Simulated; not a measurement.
# BaS (Fm-3m) at temperature and pressure

Wanted: expansion, heat capacity and stiffness of BaS along isobars.

Method: DFT RPBE, scalar-relativistic, plane waves, PAW.

This is a report of a sequence of runs, with most program output left out.

## 1. Starting point

Symmetry: Fm-3m, No. 225, cubic system. The conventional cell has a = 6.388 Å, b = 6.388 Å, c = 6.388 Å, α = 90.00°, β = 90.00°, γ = 90.00°. Nearest to Ba lie 6 S at 3.19 Å. S has 6 Ba at 3.19 Å nearest. Farther neighbours and most contacts between anions are not listed.

## 2. Probe on a coarse mesh

Before spending time, one coarse run tells the gap and the pressure of the starting cell.

Input file input.yaml:

```yaml
crystal:
  lattice:
    - [0.0, 3.19375, 3.19375]
    - [3.19375, 0.0, 3.19375]
    - [3.19375, 3.19375, 0.0]
  atoms:
    - { symbol: Ba, position: [0.0, 0.0, 0.0] }
    - { symbol: S, position: [0.5, 0.5, 0.5] }
kpoints:
  mp_grid: { grid: [6, 6, 6] }
hamiltonian:
  xc: rpbe
scf:
  occupations: { method: gaussian, width: 0.1 }
output:
  forces: true
  stress: true
  eigenvalues: true
```

The run is started by

```bash
dft run input.yaml --threads 4 --pin off --max-ram 8192MiB --backend cpu --events-out ev --progress --plain --runs-dir out
```

The job ended after 0.44 s (4 threads of Arm Neoverse V2, shared host; peak memory 0.31 GiB; 1.2 s of CPU time).

This step gave:

| Property | Result |
| --- | --- |
| pressure | 2.422 GPa |
| gap on the k-mesh | 2.355 eV |
| volume per atom | 32.58 Å³ |

The start is under 2.4 GPa at this level and looks like an insulator or semiconductor on this mesh.

## 3. Relaxation

Phonons are second derivatives about a minimum, so cell and atoms are relaxed first, inside the symmetry of the start.

input.yaml, the sections that differ from step 2:

```yaml
kpoints:
  mp_grid: { grid: [8, 8, 8] }
scf:
  occupations: { method: gaussian, width: 0.02 }
relax:
  adjacent_minimum: "off"
  f_tol: 0.005
  max_steps: 80
  cell: { stress_tol: 0.05 }
# crystal, hamiltonian, output: as in step 2
```

Wall time 2 s (4 threads); peak memory 0.36 GiB.

The steps of the relaxation:

| step | energy less that of the first step (eV) | largest force component (eV/Å) | pressure (GPa) | volume (Å³) |
| --- | --- | --- | --- | --- |
| 1 | 0.0000 | 0.0000 | 2.42 | 65.15 |
| 2 | -0.0262 | 0.0000 | -0.48 | 69.93 |
| 3 | -0.0276 | 0.0000 | -0.05 | 69.09 |
| 4* | -0.0276 | 0.0000 | -0.05 | 69.09 |

Relaxation steps marked * repeat the geometry before them on a plane-wave basis chosen anew for their cell, so energy and pressure can jump there.

Forces are held to the 48 operations that the run works with; a distortion that breaks them can't arise in this run.

| conventional cell, symmetrised | before | after | change |
| --- | --- | --- | --- |
| a (Å) | 6.388 | 6.514 | +2.0 % |
| b (Å) | 6.388 | 6.514 | +2.0 % |
| c (Å) | 6.388 | 6.514 | +2.0 % |
| volume (Å³/atom) | 32.58 | 34.55 | +6.0 % |

Final coordinates:

```xyz
2
Lattice="0.0000 3.2569 3.2569 3.2569 0.0000 3.2569 3.2569 3.2569 0.0000" Properties=species:S:1:pos:R:3 pbc="T T T"
Ba    0.0000    0.0000    0.0000
S     3.2569    3.2569    3.2569
```

This step gave:

| Quantity | Value |
| --- | --- |
| pressure | -0.04625 GPa |
| gap on the k-mesh | 2.434 eV |
| volume per atom | 34.55 Å³ |

The relaxation ends with a pressure of -0.05 GPa.

## 4. Relaxing to small residual forces and stress

The thresholds are tightened for a last relaxation ahead of the phonons, and where mesh or smearing change with them the cell follows.

input.yaml, the sections that differ from step 3:

```yaml
crystal:
  lattice:
    - [0.0, 3.25688463, 3.25688463]
    - [3.25688463, 0.0, 3.25688463]
    - [3.25688463, 3.25688463, 0.0]
  atoms:
    - { symbol: Ba, position: [0.0, 0.0, 0.0] }
    - { symbol: S, position: [0.5, 0.5, 0.5] }
scf:
  occupations: { method: fixed }
relax:
  adjacent_minimum: "off"
  f_tol: 0.001
  max_steps: 60
  cell: { stress_tol: 0.01 }
# kpoints, hamiltonian, output: as in step 3
```

Run time: 1.6 s. Hardware: 4 threads; peak memory 0.36 GiB; 5.3 s of CPU time.

Little changed from the start: no atom moved by 0.005 Å and no cell edge by 0.1 %.

This step gave:

```yaml
pressure: 0.005299 GPa
gap_on_the_k_mesh: 2.432 eV
volume_per_atom: 34.50 Å³
```

The residual pressure is 0.0053 GPa, small enough for phonons.

## 5. Relaxation under pressure, pressure 2 GPa

The study at pressure needs a start near its own equilibrium, so the cell is first relaxed to that pressure.

input.yaml, the sections that differ from step 4:

```yaml
crystal:
  lattice:
    - [0.0, 3.2553712156, 3.2553712156]
    - [3.2553712156, 0.0, 3.2553712156]
    - [3.2553712156, 3.2553712156, 0.0]
  atoms:
    - { symbol: Ba, position: [0.0, 0.0, 0.0] }
    - { symbol: S, position: [0.5, 0.5, 0.5] }
relax:
  adjacent_minimum: "off"
  f_tol: 0.001
  max_steps: 60
  cell: { stress_tol: 0.05, p_target: 2.0 }
# kpoints, hamiltonian, scf, output: as in step 4
```

Run time: 2.1 s. Hardware: 4 threads; peak memory 0.35 GiB; 7.1 s of CPU time.

Relaxation path:

| step | energy less that of the first step (eV) | largest force component (eV/Å) | pressure (GPa) | volume (Å³) |
| --- | --- | --- | --- | --- |
| 1 | 0.0000 | 0.0000 | 0.01 | 69.00 |
| 2 | 0.0310 | 0.0000 | 2.58 | 64.93 |
| 3 | 0.0187 | 0.0000 | 1.95 | 65.81 |
| 4* | 0.0187 | 0.0000 | 1.96 | 65.81 |

Relaxation steps marked * repeat the geometry before them on a plane-wave basis chosen anew for their cell, so energy and pressure can jump there.

Forces are held to the 48 operations that the run works with; a distortion that breaks them can't arise in this run.

| conventional cell, symmetrised | before | after | change |
| --- | --- | --- | --- |
| a (Å) | 6.511 | 6.409 | -1.6 % |
| b (Å) | 6.511 | 6.409 | -1.6 % |
| c (Å) | 6.511 | 6.409 | -1.6 % |
| volume (Å³/atom) | 34.50 | 32.90 | -4.6 % |

Final coordinates:

```xyz
2
Lattice="0.0000 3.2044 3.2044 3.2044 0.0000 3.2044 3.2044 3.2044 0.0000" Properties=species:S:1:pos:R:3 pbc="T T T"
Ba    0.0000    0.0000    0.0000
S     3.2044    3.2044    3.2044
```

This step gave:

```yaml
pressure: 1.955 GPa
gap_on_the_k_mesh: 2.370 eV
volume_per_atom: 32.90 Å³
```

## 6. The quasi-harmonic study, pressure 2 GPa

Thermal expansion follows from how the free energy of the vibrations (and of the electrons in a metal) changes with strain, so the program makes strained cells, their phonons and a fit in one run.

Input file input.yaml:

```yaml
crystal:
  lattice:
    - [0.0, 3.2044298799, 3.2044298799]
    - [3.2044298799, 0.0, 3.2044298799]
    - [3.2044298799, 3.2044298799, 0.0]
  atoms:
    - { symbol: Ba, position: [0.0, 0.0, 0.0] }
    - { symbol: S, position: [0.5, 0.5, 0.5] }
kpoints:
  mp_grid: { grid: [8, 8, 8] }
hamiltonian:
  xc: rpbe
scf:
  occupations: { method: fixed }
output:
  eigenvalues: true
phonons:
  method: dfpt
  qmesh: [4, 4, 4]
  temperatures: { t_max: 800.0, t_step: 50 }
  thermal_expansion: { pressure: 2.0 }
```

It took 9.7 min on 4 threads; peak memory 1.6 GiB; 38 min of CPU time.

Numbers from this step:

```
volume expansion coefficient at 298 K            : 41.70 1e-6/K
C_P at 298 K                                     : 24.52 J/mol-atom/K
entropy at 298 K                                 : 40.53 J/mol-atom/K
isothermal bulk modulus at 298 K                 : 42.50 GPa
Grüneisen parameter at 298 K                     : 1.476
volume at 298 K                                  : 33.29 Å³/atom
principal linear expansion coefficients at 298 K : 13.9, 13.9, 13.9 1e-6/K
```

Strained cells of the study; zero-point energy where phonons were solved; the pressures are stresses at a fixed cutoff and can carry an offset from the finite basis. Expansion cells, by row:

| cell | \|a\| (Å) | \|b\| (Å) | \|c\| (Å) | V (Å³/atom) | E - E_lowest (meV/atom) | pressure, compression positive (GPa) | gap (eV) | zero-point energy (meV/atom) |
| --- | --- | --- | --- | --- | --- | --- | --- | --- |
| 1 | 4.532 | 4.532 | 4.532 | 32.9 | 9.336 | 1.952 | 2.37 | - |
| 2 | 4.568 | 4.568 | 4.568 | 33.7 | 2.248 | 0.918 | 2.403 | - |
| 3 | 4.496 | 4.496 | 4.496 | 32.13 | 21.54 | 3.097 | 2.333 | - |
| 4 | 4.531 | 4.531 | 4.531 | 32.88 | 9.649 | 1.988 | 2.369 | 23.68 |
| 5 | 4.553 | 4.553 | 4.553 | 33.37 | 4.53 | 1.325 | 2.39 | 23.15 |
| 6 | 4.578 | 4.578 | 4.578 | 33.92 | 1.177 | 0.657 | 2.411 | 22.58 |
| 7 | 4.602 | 4.602 | 4.602 | 34.45 | 0 | 0.056 | 2.43 | 22.02 |
| 8 | 4.486 | 4.486 | 4.486 | 31.91 | 25.98 | 3.444 | 2.322 | - |
| 9 | 4.508 | 4.508 | 4.508 | 32.39 | 16.77 | 2.693 | 2.346 | - |
| 10 | 4.638 | 4.638 | 4.638 | 35.26 | 1.848 | -0.771 | 2.457 | - |

Quasi-harmonic; a, b, c are the run's own cell vectors. Expansion, by row:

| T (K) | a (Å) | b (Å) | c (Å) | alpha (deg) | beta (deg) | gamma (deg) | cell volume (Å³/cell) | alpha_a (1e-6/K) | alpha_b (1e-6/K) | alpha_c (1e-6/K) | alpha_V (1e-6/K) | C_P (J/mol-atom/K) | C_V (J/mol-atom/K) | S (J/mol-atom/K) | B_T (GPa) | B_S (GPa) | Grueneisen | extrapolation | fit error (1e-6/K) |
| --- | --- | --- | --- | --- | --- | --- | --- | --- | --- | --- | --- | --- | --- | --- | --- | --- | --- | --- | --- |
| 0 | 4.536 | 4.536 | 4.536 | 60 | 60 | 60 | 65.99 | 0 | 0 | 0 | 0 | 0 | 0 | 0 | 45.15 | 45.15 | - | 0 | 0 |
| 50 | 4.536 | 4.536 | 4.536 | 60 | 60 | 60 | 66.01 | 5.17 | 5.17 | 5.17 | 15.52 | 10.53 | 10.52 | 5.788 | 45.02 | 45.07 | 1.32 | 0 | 0 |
| 100 | 4.538 | 4.538 | 4.538 | 60 | 60 | 60 | 66.09 | 10.02 | 10.02 | 10.02 | 30.07 | 18.84 | 18.76 | 16.1 | 44.59 | 44.78 | 1.423 | 0 | 0 |
| 150 | 4.541 | 4.541 | 4.541 | 60 | 60 | 60 | 66.2 | 11.95 | 11.95 | 11.95 | 35.84 | 21.96 | 21.79 | 24.42 | 44.09 | 44.43 | 1.445 | 0 | 0.01 |
| 200 | 4.544 | 4.544 | 4.544 | 60 | 60 | 60 | 66.32 | 12.89 | 12.89 | 12.89 | 38.66 | 23.34 | 23.08 | 30.95 | 43.56 | 44.06 | 1.457 | 0 | 0.01 |
| 250 | 4.547 | 4.547 | 4.547 | 60 | 60 | 60 | 66.46 | 13.48 | 13.48 | 13.48 | 40.43 | 24.08 | 23.73 | 36.25 | 43.03 | 43.66 | 1.467 | 0 | 0.01 |
| 298.1 | 4.55 | 4.55 | 4.55 | 60 | 60 | 60 | 66.59 | 13.9 | 13.9 | 13.9 | 41.7 | 24.52 | 24.08 | 40.53 | 42.5 | 43.28 | 1.475 | 0 | 0.01 |
| 300 | 4.55 | 4.55 | 4.55 | 60 | 60 | 60 | 66.59 | 13.91 | 13.91 | 13.91 | 41.74 | 24.54 | 24.09 | 40.68 | 42.48 | 43.26 | 1.476 | 0 | 0.01 |
| 350 | 4.553 | 4.553 | 4.553 | 60 | 60 | 60 | 66.73 | 14.28 | 14.28 | 14.28 | 42.85 | 24.86 | 24.32 | 44.49 | 41.92 | 42.86 | 1.485 | 0 | 0.01 |
| 400 | 4.556 | 4.556 | 4.556 | 60 | 60 | 60 | 66.88 | 14.62 | 14.62 | 14.62 | 43.86 | 25.1 | 24.46 | 47.82 | 41.36 | 42.44 | 1.493 | 0 | 0.01 |
| 450 | 4.56 | 4.56 | 4.56 | 60 | 60 | 60 | 67.03 | 14.94 | 14.94 | 14.94 | 44.83 | 25.31 | 24.56 | 50.79 | 40.79 | 42.02 | 1.502 | 0 | 0.02 |
| 500 | 4.563 | 4.563 | 4.563 | 60 | 60 | 60 | 67.18 | 15.26 | 15.26 | 15.26 | 45.78 | 25.49 | 24.64 | 53.47 | 40.21 | 41.6 | 1.511 | 0 | 0.02 |
| 550 | 4.567 | 4.567 | 4.567 | 60 | 60 | 60 | 67.33 | 15.58 | 15.58 | 15.58 | 46.74 | 25.66 | 24.69 | 55.91 | 39.62 | 41.17 | 1.521 | 0 | 0.02 |
| 600 | 4.57 | 4.57 | 4.57 | 60 | 60 | 60 | 67.49 | 15.91 | 15.91 | 15.91 | 47.72 | 25.82 | 24.73 | 58.15 | 39.02 | 40.73 | 1.53 | 0 | 0.03 |
| 650 | 4.574 | 4.574 | 4.574 | 60 | 60 | 60 | 67.66 | 16.24 | 16.24 | 16.24 | 48.73 | 25.97 | 24.77 | 60.22 | 38.42 | 40.29 | 1.54 | 0 | 0.03 |
| 700 | 4.578 | 4.578 | 4.578 | 60 | 60 | 60 | 67.82 | 16.59 | 16.59 | 16.59 | 49.78 | 26.13 | 24.79 | 62.15 | 37.81 | 39.85 | 1.55 | 0 | 0.03 |
| 750 | 4.581 | 4.581 | 4.581 | 60 | 60 | 60 | 67.99 | 16.96 | 16.96 | 16.96 | 50.87 | 26.29 | 24.81 | 63.96 | 37.19 | 39.4 | 1.561 | 0 | 0.03 |
| 800 | 4.585 | 4.585 | 4.585 | 60 | 60 | 60 | 68.17 | 17.34 | 17.34 | 17.34 | 52.01 | 26.45 | 24.83 | 65.66 | 36.55 | 38.95 | 1.572 | 0 | 0.04 |

Expansion coefficient against temperature; values in 1e-6/K:

| temperature (K) | volume | principal 1 |
| --- | --- | --- |
| 0 | 0 | 0 |
| 50 | 15.5 | 5.17 |
| 100 | 30.1 | 10.0 |
| 150 | 35.8 | 11.9 |
| 200 | 38.7 | 12.9 |
| 250 | 40.4 | 13.5 |
| 298 | 41.7 | 13.9 |
| 300 | 41.7 | 13.9 |
| 350 | 42.9 | 14.3 |
| 400 | 43.9 | 14.6 |
| 450 | 44.8 | 14.9 |
| 500 | 45.8 | 15.3 |
| 550 | 46.7 | 15.6 |
| 600 | 47.7 | 15.9 |
| 650 | 48.7 | 16.2 |
| 700 | 49.8 | 16.6 |
| 750 | 50.9 | 17.0 |
| 800 | 52.0 | 17.3 |

At 298 K the volume expansion is 41.7 × 10⁻⁶/K and B_T is 42.5 GPa. The program raised the cutoff to 487.2 eV by itself: with no cutoff typed, the study takes about 1.16 times the default for its relaxations and scales it with the volume for the phonons.

## 7. Relaxation under pressure, pressure 10 GPa

Input file input.yaml:

```yaml
crystal:
  lattice:
    - [0.0, 3.2553712156, 3.2553712156]
    - [3.2553712156, 0.0, 3.2553712156]
    - [3.2553712156, 3.2553712156, 0.0]
  atoms:
    - { symbol: Ba, position: [0.0, 0.0, 0.0] }
    - { symbol: S, position: [0.5, 0.5, 0.5] }
kpoints:
  mp_grid: { grid: [8, 8, 8] }
hamiltonian:
  xc: rpbe
scf:
  occupations: { method: fixed }
output:
  forces: true
  stress: true
  eigenvalues: true
relax:
  adjacent_minimum: "off"
  f_tol: 0.001
  max_steps: 60
  cell: { stress_tol: 0.05, p_target: 10.0 }
```

The job ended after 2.4 s (4 threads; peak memory 0.36 GiB).

The steps of the relaxation:

| step | energy less that of the first step (eV) | largest force component (eV/Å) | pressure (GPa) | volume (Å³) |
| --- | --- | --- | --- | --- |
| 1 | 0.0000 | 0.0000 | 0.01 | 69.00 |
| 2 | 0.2033 | 0.0000 | 7.77 | 59.39 |
| 3 | 0.3341 | 0.0000 | 10.69 | 57.11 |
| 4 | 0.3004 | 0.0000 | 9.97 | 57.63 |
| 5* | 0.3006 | 0.0000 | 9.97 | 57.63 |

Relaxation steps marked * repeat the geometry before them on a plane-wave basis chosen anew for their cell, so energy and pressure can jump there.

The run keeps the 48 symmetry operations that it works with, so distortions that break them were not tested.

| conventional cell, symmetrised | before | after | change |
| --- | --- | --- | --- |
| a (Å) | 6.511 | 6.132 | -5.8 % |
| b (Å) | 6.511 | 6.132 | -5.8 % |
| c (Å) | 6.511 | 6.132 | -5.8 % |
| volume (Å³/atom) | 34.50 | 28.81 | -16.5 % |

Final coordinates:

```xyz
2
Lattice="0.0000 3.0658 3.0658 3.0658 0.0000 3.0658 3.0658 3.0658 0.0000" Properties=species:S:1:pos:R:3 pbc="T T T"
Ba    0.0000    0.0000    0.0000
S     3.0658    3.0658    3.0658
```

Numbers from this step:

- pressure: 9.973 GPa
- gap on the k-mesh: 2.122 eV
- volume per atom: 28.81 Å³

The cell shrank by 16.5 % in volume.

(Part 1 of 2 ends here.)

[Logs are printed without paths, hosts, clocks, repeated set-up lines and the standing remarks that a program may print on its own settings, such as how far it seeks lower states.]

[Hosts, paths, dates, database ids (printed as entryN), source tags and the programs' standing remarks are cut or masked in the printed files.]

[A step with changed settings may run another functional than the one named; its input shows which.]

[Pressures of single members of a volume series are the stress at the run's cutoff; with an incomplete basis they can lie off −dE/dV of the same runs, and they are not shown converged.]
